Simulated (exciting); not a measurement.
# Electron–core-hole interaction in the F K spectrum of BaF2 (Frankdicksonite), part 2 of 3

Wanted: the near-edge spectrum and the bound core excitons at the F K edge of BaF2 (Frankdicksonite).

exciting sodium; X-ray absorption, core-level Bethe-Salpeter equation, exchange and statically screened direct term, Tamm-Dancoff, all-electron LAPW+lo LDA.

So far. Step 3 (A richer basis for the empty states): Against the first ground state the total energy moves by -15 meV an atom and the gap by -0.01 eV.

### 4. Screening, kernels and BSE for F atom 2

The absorber has 4 Ba at 2.68 Å (tetrahedral, site symmetry -43m).

Input file input.xml:

```
<input>
  <title>BaF2</title>
  <structure speciespath="." autormt="false" epslat="1.0e-5">
    <crystal>
      <basevect>0.0000000000 5.8582454716 5.8582454716</basevect>
      <basevect>5.8582454716 0.0000000000 5.8582454716</basevect>
      <basevect>5.8582454716 5.8582454716 0.0000000000</basevect>
    </crystal>
    <species speciesfile="Ba.xml" rmt="2.464">
      <atom coord="0.0000000000 0.0000000000 0.0000000000"/>
    </species>
    <species speciesfile="F.xml" rmt="2.300">
      <atom coord="0.7500000000 0.7500000000 0.7500000000"/>
      <atom coord="0.2500000000 0.2500000000 0.2500000000"/>
    </species>
  </structure>
  <groundstate do="skip" xctype="LDA_PW" ngridk="4 4 4" rgkmax="7" gmaxvr="14" nempty="8" swidth="0.001" maxscl="100" epsengy="1e-5"/>
  <xs xstype="BSE" ngridk="4 4 4" ngridq="4 4 4" vkloff="0.097 0.273 0.493" rgkmax="7" nempty="38" gqmax="3" lmaxapwwf="5" lmaxemat="2" broad="0.01654" tevout="true">
    <energywindow intv="23.545 25.162" points="439"/>
    <screening screentype="full" nempty="58"/>
    <BSE xas="true" xasspecies="2" xasatom="1" xasedge="K" bsetype="singlet" nstlxas="1 34"/>
    <qpointset>
      <qpoint>0 0 0</qpoint>
    </qpointset>
    <plan>
      <doonly task="xsgeneigvec"/>
      <doonly task="writepmatxs"/>
      <doonly task="scrgeneigvec"/>
      <doonly task="scrwritepmat"/>
      <doonly task="screen"/>
      <doonly task="scrcoulint"/>
      <doonly task="exccoulint"/>
    </plan>
  </xs>
</input>
```

Input file input.xml for the last start (plan only):

```
  <plan>
    <doonly task="bse"/>
  </plan>
```

On the command line:

```
OMP_NUM_THREADS=1 mpirun -n 2 exciting
OMP_NUM_THREADS=2 exciting
```

Numbers of over 12 decimals in the logs are rounded to 6 here.

Log:

```text
| EXCITING SODIUM started for task xsgeneigvec ( 301)                          =
One-shot GS runs for BSE calculations
One-shot GS runs for k+qmt/2 grids
Info(xsgeneigvec): Generating eigenvectors for Q-point      1
Info(xsgeneigvec): Generation of eigenvectors finished
| EXCITING SODIUM started for task writepmatxs ( 320)                          =
Info(writepmatxs): Momentum matrix elements finished
| EXCITING SODIUM started for task scrgeneigvec ( 401)                         =
One-shot GS runs for BSE calculations
One-shot GS runs for k+qmt/2 grids
Info(xsgeneigvec): Generating eigenvectors for Q-point      1
Using screening GS parameters.
Info(xsgeneigvec): Generation of eigenvectors finished
| EXCITING SODIUM started for task scrwritepmat ( 420)                         =
Info(writepmatxs): Momentum matrix elements finished
Info(scrwritepmat): Momentum matrix elements for screening finished
| EXCITING SODIUM started for task screen ( 430)                               =
Info(screenlauncher): Calculating screening for unshifted q-grid.
Info(screenlauncher): Number of q points:       8
Info(screenlauncher): lowest (partially)  unoccupied state:     18
Info(screenlauncher): highest (partially) occupied state  :     17
Info(screenlauncher): number of occupied states considered:   17
Info(screenlauncher): number of unoccupied states considered:   59
Info(screenlauncher): Starting loop over q-points
Info(screenlauncher): Screening for unshifted q-grid finished
Info(screenlauncher): Screening finished
| EXCITING SODIUM started for task scrcoulint ( 440)                           =
Info(scrcoulintlauncher): Setting up screened Coulomb interaction matrix W.
Info(scrcoulintlauncher): Using momentum transfer vectors from list :   1 to  1
Info(scrcoulintlauncher): Calculating screened Coulomb interaction matrix W
Info(scrcoulintlauncher): Momentum transfer list index: iqmt=  1
Info(scrcoulintlauncher): Momentum transfer: vqmtl=   0.000   0.000   0.000
Info(scrcoulintlauncher): Calculating RR block of W
Info(scrcoulint): Inspecting occupations...
Info(setranges_modxs): Number of non-reduced k-points:       64
Info(setranges_modxs): Number of states considered:       56
Info(setranges_modxs): Number of (partially) occupied states:        2
Info(setranges_modxs): Highest (partially) occupied states:       17
Info(setranges_modxs): Number of (partially) unoccupied states:       39
Info(setranges_modxs): Lowest (partially) unoccupied states:       18
Info(scrcoulint): Selecting transitions...
Info(select_transitions): Inspecting transitions in the  band interval:
  lowest occupied state:   1
  highest occupied state:   2
  lowest unoccupied state:  18
  highest unoccupied state:  51
  Opening gap with a scissor of:      0.000/H      0.000/eV
Info(select_transitions): Number of participating transitions:    4352
Info(scrcoulint): Size of file SCCLI will be about     0.143318 GB
Info(scrcoulint): Using q-grid
Info(scrcoulint): Number of reduced q-points:      8
Info(scrcoulint): Number of non-reduced q-points:     64
Info(scrcoulint): Calculating W(G1,G2,qr) fourier coefficients
Info(scrcoulint): Calculating W matrix elements
Info(scrcoulintlauncher): Screened coulomb interaction finished for iqmt=   1
| EXCITING SODIUM started for task exccoulint ( 441)                           =
Info(exccoulintlauncher): Setting up exchange interaction matrix V.
Info(exccoulintlauncher): Using momentum transfer vectors from list :   1 to  1
Info(exccoulintlauncher):Calculating exchange interaction matrix V
Info(exccoulintlauncher): Momentum transfer list index: iqmt=  1
Info(exccoulintlauncher): Momentum transfer: vqmtl=   0.000   0.000   0.000
Info(exccoulintlauncher): Calculating RR block of V
Info(exccoulint): Inspecting occupations...
Info(setranges_modxs): Number of non-reduced k-points:       64
Info(setranges_modxs): Number of states considered:       56
Info(setranges_modxs): Number of (partially) occupied states:        2
Info(setranges_modxs): Highest (partially) occupied states:       17
Info(setranges_modxs): Number of (partially) unoccupied states:       39
Info(setranges_modxs): Lowest (partially) unoccupied states:       18
Info(exccoulint): Selecting transitions...
Info(select_transitions): Inspecting transitions in the  band interval:
  lowest occupied state:   1
  highest occupied state:   2
  lowest unoccupied state:  18
  highest unoccupied state:  51
  Opening gap with a scissor of:      0.000/H      0.000/eV
Info(select_transitions): Number of participating transitions:    4352
Info(exccoulint): Size of file EXCLI will be about     0.143318 GB
Info(exccoulint): Generating plane wave matrix elements for momentum transfer iqmt=   1
  Timing (in seconds)	   :     906.491
Info(exccoulint): Generating V matrix elements
Info(exccoulint): Zeroing Coulomb potential at G+qmt index:  1
Info(exccoulintlauncher): Exchange interaction finished for iqmt=   1
| EXCITING SODIUM started for task bse ( 445)                                  =
Info(bselauncher): Init time:    1.634798
Info(bselauncher): Setting up and diagonalizing BSE Hamiltonian.
Info(bselauncher): Using momentum transfer vectors from list :   1 to  1
Info(bselauncher): Distributing qmt-points over   1 processes.
Info(bselauncher): BSE type: singlet
Info(bselauncher): Momentum transfer list index: iqmt=  1
Info(bselauncher): Momentum transfer: vqmtl=   0.000   0.000   0.000
Info(bse): Inspecting occupations...
Info(setranges_modxs): Number of non-reduced k-points:       64
Info(setranges_modxs): Number of states considered:       56
Info(setranges_modxs): Number of (partially) occupied states:        2
Info(setranges_modxs): Highest (partially) occupied states:       17
Info(setranges_modxs): Number of (partially) unoccupied states:       39
Info(setranges_modxs): Lowest (partially) unoccupied states:       18
Info(select_transitions): Inspecting transitions in the  band interval:
  lowest occupied state:   1
  highest occupied state:   2
  lowest unoccupied state:  18
  highest unoccupied state:  51
  Opening gap with a scissor of:      0.000/H      0.000/eV
Info(select_transitions): Number of participating transitions:    4352
Info(bse): Selecting transitions...
Info(bse):bsegap (eV):   652.973620
Info(bse): Assembling BSE matrix
  RR/RA blocks of global BSE-Hamiltonian:
  Size of the Hamiltonian:    4352
  Number of k-points:      64
  Distributing matrix to   1 processes
  Local matrix shape   4352 x  4352
Info(bse): max local RAM needed for BSE matrices ~     0.282227 GB
Info(setup_bse_block): Setting up RR part of hamiltonian
Info(setup_bse_block): Singlet spin state
Info(bse): Diagonalizing RR Hamiltonian (TDA)
Info(bse): Invoking Lapack routine ZHEEVR
      4352 eigen solutions found in the interval:
         i1=       1 i2=    4352
Info(bse): Writing excition energies and oscillator strengths to text file.
Info(makespectrum_dist): Making spectrum using formula for coupling with time reversed AR basis.
Info(makespectrum_dist): Using formalism for vanishing momentum transfer.
Info(writederived): Writing quantities derived from the macroscopic dielectric function.
Info(bselauncher): Spectrum finished for iqmt=  1
Info(bselauncher): All done for BSE type singlet
```

The job ended after 35 min (2 MPI ranks of Arm Neoverse N1, shared host).

Wall time by task: xsgeneigvec 9.6 s, writepmatxs 17 s, scrgeneigvec 7.6 s, scrwritepmat 5.1 s, screen 3.4 min, scrcoulint 14 min, exccoulint 15 min, bse 1.8 min.

The F K spectrum of F atom 2 (energy from the Kohn–Sham onset, core level to the lowest empty state found on the meshes used, 652.70 eV; the ground-state mesh sets it, and the shifted mesh has its lowest transition 0.28 eV above it; Im ε scaled to the maximum of the singlet run; cut below the end of the band set):

```csv
E (eV),Im ε
-5.0,0.02
-4.5,0.03
-4.0,0.04
-3.5,0.05
-3.0,0.08
-2.5,0.14
-2.0,0.31
-1.5,0.84
-1.0,0.72
-0.5,0.34
0.0,0.31
0.5,0.40
1.0,0.65
1.5,0.81
2.0,0.62
2.5,0.49
3.0,0.40
3.5,0.33
4.0,0.23
4.5,0.19
5.0,0.18
5.5,0.17
6.0,0.18
6.5,0.19
7.0,0.17
7.5,0.16
8.0,0.15
8.5,0.16
9.0,0.16
9.5,0.14
10.0,0.14
10.5,0.16
11.0,0.17
11.5,0.19
12.0,0.18
12.5,0.19
13.0,0.19
13.5,0.17
14.0,0.18
14.5,0.18
15.0,0.15
15.5,0.13
16.0,0.10
16.5,0.09
17.0,0.09
17.5,0.10
18.0,0.11
18.5,0.13
19.0,0.18
19.5,0.22
20.0,0.25
20.5,0.24
21.0,0.25
21.5,0.23
22.0,0.19
22.5,0.18
23.0,0.18
23.5,0.19
```

Maxima (height): -1.3 eV (1.00), 1.4 eV (0.82), 6.4 eV (0.19), 12.8 eV (0.19), 14.3 eV (0.18), 20.1 eV (0.25) and 23.4 eV (0.20); 1 lower ones aren't listed.

The Hamiltonian has 4352 rows. The lowest groups of eigenvalues and the brightest ones, on the scale above (the program counts from the shifted mesh's onset, 0.28 eV higher). Core spinors bring spin-forbidden partners, so dark means forbidden by spin or by symmetry, and the shifted mesh splits states that symmetry would keep together:

```csv
energy (eV),states within 10 meV,relative strength
-1.325,4,0.057
-1.312,1,dark
-1.302,3,1.00
-0.484,2,2.4e-4
-0.239,2,0.0037
-0.202,4,0.0014
1.207,2,0.15
1.244,2,0.15
1.288,2,0.088
1.601,3,0.057
1.613,1,0.067
```

### 5. Independent particles

input.xml, as its differences from that of step 4:

```diff
@@ -20,3 +20,3 @@
     <screening screentype="full" nempty="58"/>
-    <BSE xas="true" xasspecies="2" xasatom="1" xasedge="K" bsetype="singlet" nstlxas="1 34"/>
+    <BSE xas="true" xasspecies="2" xasatom="1" xasedge="K" bsetype="IP" nstlxas="1 34"/>
     <qpointset>
@@ -25,9 +25,3 @@
     <plan>
-      <doonly task="xsgeneigvec"/>
-      <doonly task="writepmatxs"/>
-      <doonly task="scrgeneigvec"/>
-      <doonly task="scrwritepmat"/>
-      <doonly task="screen"/>
-      <doonly task="scrcoulint"/>
-      <doonly task="exccoulint"/>
+      <doonly task="bse"/>
     </plan>
```

On the command line:

```
OMP_NUM_THREADS=2 exciting
```

Log:

```text
| EXCITING SODIUM started for task bse ( 445)                                  =
Info(bselauncher): Init time:    1.567563
Info(bselauncher): Setting up and diagonalizing BSE Hamiltonian.
Info(bselauncher): Using momentum transfer vectors from list :   1 to  1
Info(bselauncher): Distributing qmt-points over   1 processes.
Info(bselauncher): BSE type: IP
Info(bselauncher): Momentum transfer list index: iqmt=  1
Info(bselauncher): Momentum transfer: vqmtl=   0.000   0.000   0.000
Info(bse): Inspecting occupations...
Info(setranges_modxs): Number of non-reduced k-points:       64
[...]
highest unoccupied state:  51
  Opening gap with a scissor of:      0.000/H      0.000/eV
Info(select_transitions): Number of participating transitions:    4352
Info(bse): Selecting transitions...
Info(bse):bsegap (eV):   652.973620
Info(bse): IP requested, nothing much to do
Info(bse): Writing excition energies and oscillator strengths to text file.
Info(makespectrum_dist): Making spectrum using formula for coupling with time reversed AR basis.
Info(makespectrum_dist): Using formalism for vanishing momentum transfer.
Info(writederived): Writing quantities derived from the macroscopic dielectric function.
Info(bselauncher): Spectrum finished for iqmt=  1
Info(bselauncher): All done for BSE type IP
```

It took 3 s on 2 threads.

Maxima (height): 1.1 eV (0.28), 3.7 eV (0.33), 5.2 eV (0.71), 15.9 eV (0.27) and 23.5 eV (0.33); 2 lower ones aren't listed. The spectrum differs from the singlet run by 78 % r.m.s. Moving the earlier curve by +3.9 eV leaves 44 %. The highest maximum lies at 5.2 eV (0.71), against -1.3 eV (1.00).

### 6. Exchange alone

input.xml, as its differences from that of step 5:

```diff
@@ -20,3 +20,3 @@
     <screening screentype="full" nempty="58"/>
-    <BSE xas="true" xasspecies="2" xasatom="1" xasedge="K" bsetype="IP" nstlxas="1 34"/>
+    <BSE xas="true" xasspecies="2" xasatom="1" xasedge="K" bsetype="RPA" nstlxas="1 34"/>
     <qpointset>
```

On the command line:

```
OMP_NUM_THREADS=2 exciting
```

Log:

```text
| EXCITING SODIUM started for task bse ( 445)                                  =
Info(bselauncher): Init time:    1.565885
Info(bselauncher): Setting up and diagonalizing BSE Hamiltonian.
Info(bselauncher): Using momentum transfer vectors from list :   1 to  1
Info(bselauncher): Distributing qmt-points over   1 processes.
Info(bselauncher): BSE type: RPA
Info(bselauncher): Momentum transfer list index: iqmt=  1
Info(bselauncher): Momentum transfer: vqmtl=   0.000   0.000   0.000
Info(bse): Inspecting occupations...
Info(setranges_modxs): Number of non-reduced k-points:       64
[...]
Info(setup_bse_block): Setting up RR part of hamiltonian
Info(setup_bse_block): Using RPA approximation
Info(bse): Diagonalizing RR Hamiltonian (TDA)
Info(bse): Invoking Lapack routine ZHEEVR
      4352 eigen solutions found in the interval:
         i1=       1 i2=    4352
Info(bse): Writing excition energies and oscillator strengths to text file.
Info(makespectrum_dist): Making spectrum using formula for coupling with time reversed AR basis.
Info(makespectrum_dist): Using formalism for vanishing momentum transfer.
Info(writederived): Writing quantities derived from the macroscopic dielectric function.
Info(bselauncher): Spectrum finished for iqmt=  1
Info(bselauncher): All done for BSE type RPA
```

Elapsed: 1.8 min, on 2 threads.

Maxima (height): 1.2 eV (0.27), 3.7 eV (0.32), 5.2 eV (0.70), 16.0 eV (0.27) and 23.5 eV (0.34); 2 lower ones aren't listed. The spectrum differs from the independent-particle run by 1 % r.m.s.

### 7. Direct term alone

input.xml, as its differences from that of step 6:

```diff
@@ -20,3 +20,3 @@
     <screening screentype="full" nempty="58"/>
-    <BSE xas="true" xasspecies="2" xasatom="1" xasedge="K" bsetype="RPA" nstlxas="1 34"/>
+    <BSE xas="true" xasspecies="2" xasatom="1" xasedge="K" bsetype="triplet" nstlxas="1 34"/>
     <qpointset>
```

On the command line:

```
OMP_NUM_THREADS=2 exciting
```

Log:

```text
| EXCITING SODIUM started for task bse ( 445)                                  =
Info(bselauncher): Init time:    1.586006
Info(bselauncher): Setting up and diagonalizing BSE Hamiltonian.
Info(bselauncher): Using momentum transfer vectors from list :   1 to  1
Info(bselauncher): Distributing qmt-points over   1 processes.
Info(bselauncher): BSE type: triplet
Info(bselauncher): Momentum transfer list index: iqmt=  1
Info(bselauncher): Momentum transfer: vqmtl=   0.000   0.000   0.000
Info(bse): Inspecting occupations...
[...]
Info(setup_bse_block): Setting up RR part of hamiltonian
Info(setup_bse_block): Triplet spin state
Info(bse): Diagonalizing RR Hamiltonian (TDA)
Info(bse): Invoking Lapack routine ZHEEVR
      4352 eigen solutions found in the interval:
         i1=       1 i2=    4352
Info(bse): Writing excition energies and oscillator strengths to text file.
Info(makespectrum_dist): Making spectrum using formula for coupling with time reversed AR basis.
Info(makespectrum_dist): Using formalism for vanishing momentum transfer.
Info(writederived): Writing quantities derived from the macroscopic dielectric function.
Info(bselauncher): Spectrum finished for iqmt=  1
Info(bselauncher): All done for BSE type triplet
```

Run time: 1.8 min. Hardware: 2 threads.

Maxima (height): -1.3 eV (1.02), 1.3 eV (0.83), 12.8 eV (0.19), 20.0 eV (0.25) and 23.4 eV (0.19); 3 lower ones aren't listed. Against the singlet run the r.m.s. difference is 2 %.

### 8. Broadening

Changed against the first singlet run: half width (eV) from 0.45 to 1.35.

input.xml, as its differences from that of step 7:

```diff
@@ -17,6 +17,6 @@
   <groundstate do="skip" xctype="LDA_PW" ngridk="4 4 4" rgkmax="7" gmaxvr="14" nempty="8" swidth="0.001" maxscl="100" epsengy="1e-5"/>
-  <xs xstype="BSE" ngridk="4 4 4" ngridq="4 4 4" vkloff="0.097 0.273 0.493" rgkmax="7" nempty="38" gqmax="3" lmaxapwwf="5" lmaxemat="2" broad="0.01654" tevout="true">
+  <xs xstype="BSE" ngridk="4 4 4" ngridq="4 4 4" vkloff="0.097 0.273 0.493" rgkmax="7" nempty="38" gqmax="3" lmaxapwwf="5" lmaxemat="2" broad="0.04961" tevout="true">
     <energywindow intv="23.545 25.162" points="439"/>
     <screening screentype="full" nempty="58"/>
-    <BSE xas="true" xasspecies="2" xasatom="1" xasedge="K" bsetype="triplet" nstlxas="1 34"/>
+    <BSE xas="true" xasspecies="2" xasatom="1" xasedge="K" bsetype="singlet" nstlxas="1 34"/>
     <qpointset>
```

On the command line:

```
OMP_NUM_THREADS=2 exciting
```

Log:

```text
| EXCITING SODIUM started for task bse ( 445)                                  =
Info(bselauncher): Init time:    1.577130
Info(bselauncher): Setting up and diagonalizing BSE Hamiltonian.
Info(bselauncher): Using momentum transfer vectors from list :   1 to  1
Info(bselauncher): Distributing qmt-points over   1 processes.
Info(bselauncher): BSE type: singlet
Info(bselauncher): Momentum transfer list index: iqmt=  1
Info(bselauncher): Momentum transfer: vqmtl=   0.000   0.000   0.000
Info(bse): Inspecting occupations...
[...]
Info(setup_bse_block): Setting up RR part of hamiltonian
Info(setup_bse_block): Singlet spin state
Info(bse): Diagonalizing RR Hamiltonian (TDA)
Info(bse): Invoking Lapack routine ZHEEVR
      4352 eigen solutions found in the interval:
         i1=       1 i2=    4352
Info(bse): Writing excition energies and oscillator strengths to text file.
Info(makespectrum_dist): Making spectrum using formula for coupling with time reversed AR basis.
Info(makespectrum_dist): Using formalism for vanishing momentum transfer.
Info(writederived): Writing quantities derived from the macroscopic dielectric function.
Info(bselauncher): Spectrum finished for iqmt=  1
Info(bselauncher): All done for BSE type singlet
```

The job ended after 1.9 min (2 threads).

The spectrum differs from the singlet run by 33 % r.m.s. The highest maximum lies at 1.4 eV (0.49), against -1.3 eV (1.00). Only the width of each line changes; the area stays. A table step wider than the lines misses their tops.

```csv
E (eV),first run,this run
-11.0,0.00,0.01
-10.0,0.01,0.02
-9.0,0.01,0.02
-8.0,0.01,0.03
-7.0,0.01,0.03
-6.0,0.02,0.04
-5.0,0.02,0.06
-4.0,0.04,0.10
-3.0,0.08,0.17
-2.0,0.31,0.33
-1.0,0.72,0.43
0.0,0.31,0.40
1.0,0.65,0.47
2.0,0.62,0.47
3.0,0.40,0.37
4.0,0.23,0.28
5.0,0.18,0.22
6.0,0.18,0.19
7.0,0.17,0.18
8.0,0.15,0.17
9.0,0.16,0.16
10.0,0.14,0.16
11.0,0.17,0.17
12.0,0.18,0.17
13.0,0.19,0.17
14.0,0.18,0.16
15.0,0.15,0.15
16.0,0.10,0.13
17.0,0.09,0.12
18.0,0.11,0.13
19.0,0.18,0.17
20.0,0.25,0.20
21.0,0.25,0.20
22.0,0.19,0.18
23.0,0.18,0.16
```

(Part 2 of 3 ends here.)

[Banner, clock and machine lines of the logs are left out without a mark of their own.]

[Logs are printed without paths, hosts, clocks, repeated set-up lines and the standing remarks that a program may print on its own settings, such as how far it seeks lower states.]

[Hosts, paths, dates, database ids (printed as entryN), source tags and the programs' standing remarks are cut or masked in the printed files.]
